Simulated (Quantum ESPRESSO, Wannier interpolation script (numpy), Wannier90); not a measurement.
# Spin Hall response of AlIr, part 2 of 2

How well does AlIr turn a charge current into a spin current?

Quantum ESPRESSO and Wannier90; PBE, plane waves, spinors with spin–orbit coupling; Wannier interpolation.

So far. Step 2 (SCF on spinors): The run, held to time reversal, converged; its Fermi energy lies at 19.07 eV on this program's zero.

## 7. Check of the interpolation

Level of this step: PBE plane-wave DFT on spinors with spin-orbit coupling, PseudoDojo norm-conserving fully relativistic potentials; Wannier interpolation (Wannier90).

Before any sum the model is held against the path.

w.win reads:

```
(the same file with)
geninterp = true
```

Launch:

```console
$ OMP_NUM_THREADS=1 postw90.x w > geninterp.out
```

What it wrote:

```text
[excerpt: banners, tables of k-points and intermediate centres left out]
                                    SYSTEM
                                    ------
                              Lattice Vectors (Ang)
                    a_1     2.994555   0.000000   0.000000
                    a_2     0.000000   2.994555   0.000000
                    a_3     0.000000   0.000000   2.994555
                   Unit Cell Volume:      26.85325  (Ang^3)
                        Reciprocal-Space Vectors (Ang^-1)
                    b_1     2.098203   0.000000   0.000000
                    b_2     0.000000   2.098203   0.000000
                    b_3     0.000000   0.000000   2.098203
 *----------------------------------------------------------------------------*
 |   Site       Fractional Coordinate          Cartesian Coordinate (Ang)     |
 +----------------------------------------------------------------------------+
 | al   1   0.00000   0.00000   0.00000   |    0.00000   0.00000   0.00000    |
 | ir   1   0.50000   0.50000   0.50000   |    1.49728   1.49728   1.49728    |
 *----------------------------------------------------------------------------*
 *-------------------------------- POSTW90 -----------------------------------*
 |  Number of Wannier Functions               :                26             |
 |  Number of electrons per state             :                 1             |
 |  Scissor shift applied to conduction bands :             0.000             |
 |  Number of valence bands                   :       not defined             |
 |  Fermi energy (eV)                         :             0.000             |
 |  Output verbosity (1=low, 5=high)          :                 1             |
 |  Timing Level (1=low, 5=high)              :                 1             |
[... cut ...]
 |  Global interpolation k-points defined     :                 F             |
 *----------------------------------------------------------------------------*
 *----------------------------------------------------------------------------*
 *------------------------Generic Band Interpolation--------------------------*
 |  Compute Properties at given k-points      :                 T             |
 |  Calculate band gradients                  :                 F             |
 |  Write data into a single file             :                 T             |
 *----------------------------------------------------------------------------*
 *---------------------------------- K-MESH ----------------------------------*
 +----------------------------------------------------------------------------+
 |                    Distance to Nearest-Neighbour Shells                    |
 |                    ------------------------------------                    |
 |          Shell             Distance (Ang^-1)          Multiplicity         |
 |          -----             -----------------          ------------         |
 +----------------------------------------------------------------------------+
 | The b-vectors are chosen automatically                                     |
 | The following shells are used:                       1                     |
 +----------------------------------------------------------------------------+
 |                        Shell   # Nearest-Neighbours                        |
 |                        -----   --------------------                        |
 |                          1               6                                 |
 +----------------------------------------------------------------------------+
 | Completeness relation is fully satisfied [Eq. (B1), PRB 56, 12847 (1997)]  |
 +----------------------------------------------------------------------------+
 |                  b_k Vectors (Ang^-1) and Weights (Ang^2)                  |
 |                  ----------------------------------------                  |
 |            No.         b_k(x)      b_k(y)      b_k(z)        w_b           |
 |            ---        --------------------------------     --------        |
 +----------------------------------------------------------------------------+
 |                           b_k Directions (Ang^-1)                          |
 |                           -----------------------                          |
 |            No.           x           y           z                         |
 |            ---        --------------------------------                     |
 +----------------------------------------------------------------------------+
 Reading restart information from file w.chk :
 written on   at 03:09:47 ... done
 *---------------------------------------------------------------------------*
 |                      Generic Band Interpolation routines                  |
 *---------------------------------------------------------------------------*
 |                                All done.                                  |
 *---------------------------------------------------------------------------*
 *===========================================================================*
 *===========================================================================*
 All done: postw90 exiting
```

Wannier model against the run's bands. Electronic bands along the path, in eV, zero at the Fermi level; # counts the bands kept:

```tsv
point	#5	#6	#7	#8	#9	#10	#11	#12
Γ	-2.05	-2.05	-2.05	-2.05	-1.31	-1.31	3.47	3.47
halfway	-3.19	-3.19	-2.79	-2.79	-1.57	-1.57	0.97	0.97
X	-4.04	-4.04	-3.55	-3.55	-1.46	-1.46	0.33	0.33
halfway	-3.80	-3.80	-3.41	-3.41	-2.44	-2.44	0.24	0.24
M	-3.52	-3.52	-3.16	-3.16	-3.00	-3.00	-0.26	-0.26
halfway	-3.98	-3.98	-2.88	-2.88	-2.48	-2.48	1.76	1.76
Γ	-2.05	-2.05	-2.05	-2.05	-1.31	-1.31	3.47	3.47
halfway	-4.23	-4.23	-3.35	-3.35	-3.20	-3.20	4.06	4.06
R	-0.19	-0.19	-0.19	-0.19	0.35	0.35	0.91	0.91
halfway	-3.99	-3.99	-3.16	-3.16	-1.25	-1.25	0.43	0.43
X	-4.04	-4.04	-3.55	-3.55	-1.46	-1.46	0.33	0.33
```

The same for DFT:

```tsv
point	#5	#6	#7	#8	#9	#10	#11	#12
Γ	-2.05	-2.05	-2.05	-2.05	-1.31	-1.31	3.47	3.47
X	-4.04	-4.04	-3.55	-3.55	-1.46	-1.46	0.28	0.28
M	-3.51	-3.51	-3.15	-3.15	-2.97	-2.97	-0.27	-0.27
Γ	-2.05	-2.05	-2.05	-2.05	-1.31	-1.31	3.47	3.47
R	-0.18	-0.18	-0.18	-0.18	0.65	0.65	0.95	0.95
X	-4.04	-4.04	-3.55	-3.55	-1.46	-1.46	0.28	0.28
```

Numbers from this step:

```yaml
miss_along_the_path_near_the_fermi_energy_r_m_s: 0.053 eV
miss_along_the_path_near_the_fermi_energy_largest: 0.2984 eV
```

## 8. Sums over the zone

The spin Berry curvature peaks sharply where spin–orbit coupling splits states near the Fermi energy, so the sum is repeated on finer meshes, and a temperature smooths the occupation step.

A script takes Wannier90's subspace and gauge as they are, with no iterations of its own, and reads the exact spin matrices. Pairs of states closer than 0.02 eV are damped in the spin and orbital sums (the key broadening serves the optics alone). Meshes are rounded to multiples of the Wannier mesh, and the results are averaged over the point group, which imposes its zeros and equalities. The key l_leaves_out drops the listed p shells from the orbital operator. 

berry.in reads:

```
seed = w
model = wannier90
reduce_mesh = true
fermi_energy = 19.07467
temperature = 300
threads = 8
electrons = 12
meshes = 35 35 35  70 70 70  105 105 105
outer_window = 6.55 54.71
frozen_window = 6.55 22.07
l_leaves_out = 4  # p shells of the metals
broadening = 0.1
```

Launch:

```console
$ python berry.py berry.in
```

What it wrote:

```text
Wannier interpolation of Berry-phase quantities

 bands 54, functions 26, k-points 125 (5 5 5), neighbours 6
 states in the outer window: 48 to 52; frozen: 12 to 16
 subspace: Omega_I = 22.9437 A^2 [...]; least singular value of the projections 1.78e-01; [...]; share on the trial orbitals 0.9754
 total spread 39.0554 A^2
   n      centre (A)                     spread (A^2)
   1    0.0000    0.0000    0.0000     1.4806
   2    0.0000    0.0000    0.0000     1.4806
   3    0.0000    0.0000    0.0000     1.5121
   4    0.0000    0.0000    0.0000     1.5121
   5    0.0000    0.0000    0.0000     1.5121
   6    0.0000    0.0000    0.0000     1.5121
[...]
sums are averaged over 96 operations of the point group (48 with time reversal)
 Fermi level of the model for 12 electrons at 300 K: 19.0909 eV (+16 meV from the typed one)
 model ready after 3 s

 anomalous Hall conductivity at the Fermi level (S/cm)
   mesh            T = 0: yz          zx          xy    |  T: yz          zx          xy       seconds   points summed
   35   35   35          0.0         0.0         0.0  |         0.0         0.0         0.0       6.4     42875
   70   70   70          0.0         0.0         0.0  |         0.0         0.0         0.0       2.4     15000
  105  105  105          0.0         0.0         0.0  |         0.0         0.0         0.0       5.4     35750
 mesh 35 35 35: spin Hall z:xy x:yz y:zx     218.7     218.7     218.7; orbital    1523.5    1523.5    1523.5; Nernst   0.000   0.000   0.000
 mesh 70 70 70: spin Hall z:xy x:yz y:zx     218.8     218.8     218.8; orbital    1525.3    1525.3    1525.3; Nernst   0.000   0.000   0.000
 mesh 105 105 105: spin Hall z:xy x:yz y:zx     218.5     218.5     218.5; orbital    1525.7    1525.7    1525.7; Nernst   0.000   0.000   0.000
 largest part removed by the averaging on the shifted mesh 35 35 35 (noise of model and mesh): ahc 0, shc 1, ohc 10

 at the Fermi level, T = 300 K: states below 12.000, density of states 0.397 /eV a cell
[...]
plasma energies xx yy zz (eV):    4.008    4.008    4.008
[...]
spin Hall conductivity ((hbar/e) S/cm); rows current, columns field
   x         0.0        0.0        0.0
             0.0        0.0      218.5
             0.0     -218.5        0.0
   y         0.0        0.0     -218.5
             0.0        0.0        0.0
           218.5        0.0        0.0
   z         0.0      218.5        0.0
          -218.5        0.0        0.0
             0.0        0.0        0.0
 orbital (atom-centred) Hall conductivity ((hbar/e) S/cm); rows current, columns field
   x         0.0        0.0        0.0
             0.0        0.0     1525.7
             0.0    -1525.7        0.0
   y         0.0        0.0    -1525.7
             0.0        0.0        0.0
          1525.7        0.0        0.0
   z         0.0     1525.7        0.0
         -1525.7        0.0        0.0
             0.0        0.0        0.0
[...]
done after 17 s
```

Run time: 17 s. Hardware: 8 threads; peak memory 0.39 GiB; 2 min of CPU time.

The model misses the run's bands near the Fermi energy by more than 50 meV r.m.s. or 400 meV, so its sums are not taken as properties.

Numbers from this step:

* least singular value of the projections: 0.1779
* miss along the path near the Fermi energy, r.m.s.: 0.053 eV
* miss along the path near the Fermi energy, largest: 0.2984 eV

## 9. Spin Hall conductivity by postw90

postw90 gives one component by its own formula, as a check of size and sign.

w.win reads:

```
(the same file with)
berry = true
berry_task = shc
shc_method = qiao
berry_kmesh = 25 25 25
shc_alpha = 1
shc_beta = 2
shc_gamma = 3
kubo_adpt_smr = false
kubo_smr_fixed_en_width = 0.02
fermi_energy_min = 18.0747
fermi_energy_max = 20.0747
fermi_energy_step = 0.1
```

Launch:

```console
$ OMP_NUM_THREADS=1 mpirun -n 8 postw90.x w > shc.out
```

What it wrote:

```text
[excerpt: banners, tables of k-points and intermediate centres left out]
                                    SYSTEM
                                    ------
                              Lattice Vectors (Ang)
                    a_1     2.994555   0.000000   0.000000
                    a_2     0.000000   2.994555   0.000000
                    a_3     0.000000   0.000000   2.994555
                   Unit Cell Volume:      26.85325  (Ang^3)
                        Reciprocal-Space Vectors (Ang^-1)
                    b_1     2.098203   0.000000   0.000000
                    b_2     0.000000   2.098203   0.000000
                    b_3     0.000000   0.000000   2.098203
 *----------------------------------------------------------------------------*
 |   Site       Fractional Coordinate          Cartesian Coordinate (Ang)     |
 +----------------------------------------------------------------------------+
 | al   1   0.00000   0.00000   0.00000   |    0.00000   0.00000   0.00000    |
 | ir   1   0.50000   0.50000   0.50000   |    1.49728   1.49728   1.49728    |
 *----------------------------------------------------------------------------*
 *-------------------------------- POSTW90 -----------------------------------*
 |  Number of Wannier Functions               :                26             |
 |  Number of electrons per state             :                 1             |
 |  Scissor shift applied to conduction bands :             0.000             |
 |  Number of valence bands                   :       not defined             |
 |  Fermi energy     :      21 steps from   18.075 to   20.075 eV             |
 |  Output verbosity (1=low, 5=high)          :                 1             |
 |  Timing Level (1=low, 5=high)              :                 1             |
[... cut ...]
 +----------------------------------------------------------------------------+
 | Completeness relation is fully satisfied [Eq. (B1), PRB 56, 12847 (1997)]  |
 +----------------------------------------------------------------------------+
 |                  b_k Vectors (Ang^-1) and Weights (Ang^2)                  |
 |                  ----------------------------------------                  |
 |            No.         b_k(x)      b_k(y)      b_k(z)        w_b           |
 |            ---        --------------------------------     --------        |
 +----------------------------------------------------------------------------+
 |                           b_k Directions (Ang^-1)                          |
 |                           -----------------------                          |
 |            No.           x           y           z                         |
 |            ---        --------------------------------                     |
 +----------------------------------------------------------------------------+
 Reading restart information from file w.chk :
 written on   at 03:09:47 ... done
 Reading overlaps from w.mmn in get_AA_R
 Reading spin matrices from w.spn in get_SS_R : Created
 Reading spin matrices from w.spn in get_SHC_R : Created
 Reading overlaps from w.mmn in get_SHC_R
 Properties calculated in module  b e r r y
   * Spin Hall Conductivity
     Qiao's SHC (Phys.Rev.B 98.214402)
     Fermi energy scan
 Calculation started
   k-points       wall      diff
 Interpolation grid: 25 25 25
 Using fixed smearing
       fixed smearing width    0.020 eV
 Output data files related to Spin Hall conductivity:
   * w-shc-fermiscan.dat
 All done: postw90 exiting
```

T = 0 K, mesh [25, 25, 25]. Spin Hall conductivity, z:xy against shift of the Fermi energy, zero at the Fermi energy typed for the model:

```tsv
shift of the Fermi energy (eV)	spin Hall conductivity, z:xy ((hbar/e) S/cm)
-1.000	49.5
-0.900	45.7
-0.800	-8.1
-0.700	38.1
-0.600	92.3
-0.500	110
-0.400	138
-0.300	123
-0.200	241
-0.100	211
0.000	167
0.100	130
0.200	111
0.300	57.9
0.400	43.9
0.500	24.3
0.600	11.2
0.700	-38.2
0.800	-35.4
0.900	-29
1.000	-21.8
```

The scan is centred on the Fermi energy typed for the model. At zero temperature and on this coarse mesh it is a rough check.

## 10. Summary of results

```json
{
 "Hall conductivities": "none obtained"
}
```

In words: No Hall value is taken from this chain: the model missed its limits, as told above.

[Logs and program files are shortened in this print: banners, set-up blocks, solver, clock and traceback lines can be left out without a mark of their own.]

[Logs are printed without paths, hosts, clocks, repeated set-up lines and the standing remarks that a program may print on its own settings, such as how far it seeks lower states.]

[Hosts, paths, dates, database ids (printed as entryN), source tags and the programs' standing remarks are cut or masked in the printed files.]

[Where a cell is said to come from a database of computed structures, the database is the Materials Project.]

[Lattice constants of own cells that a recipe calls measured were typed without a cited source.]

[This study's Quantum ESPRESSO runs used version 7.5.]
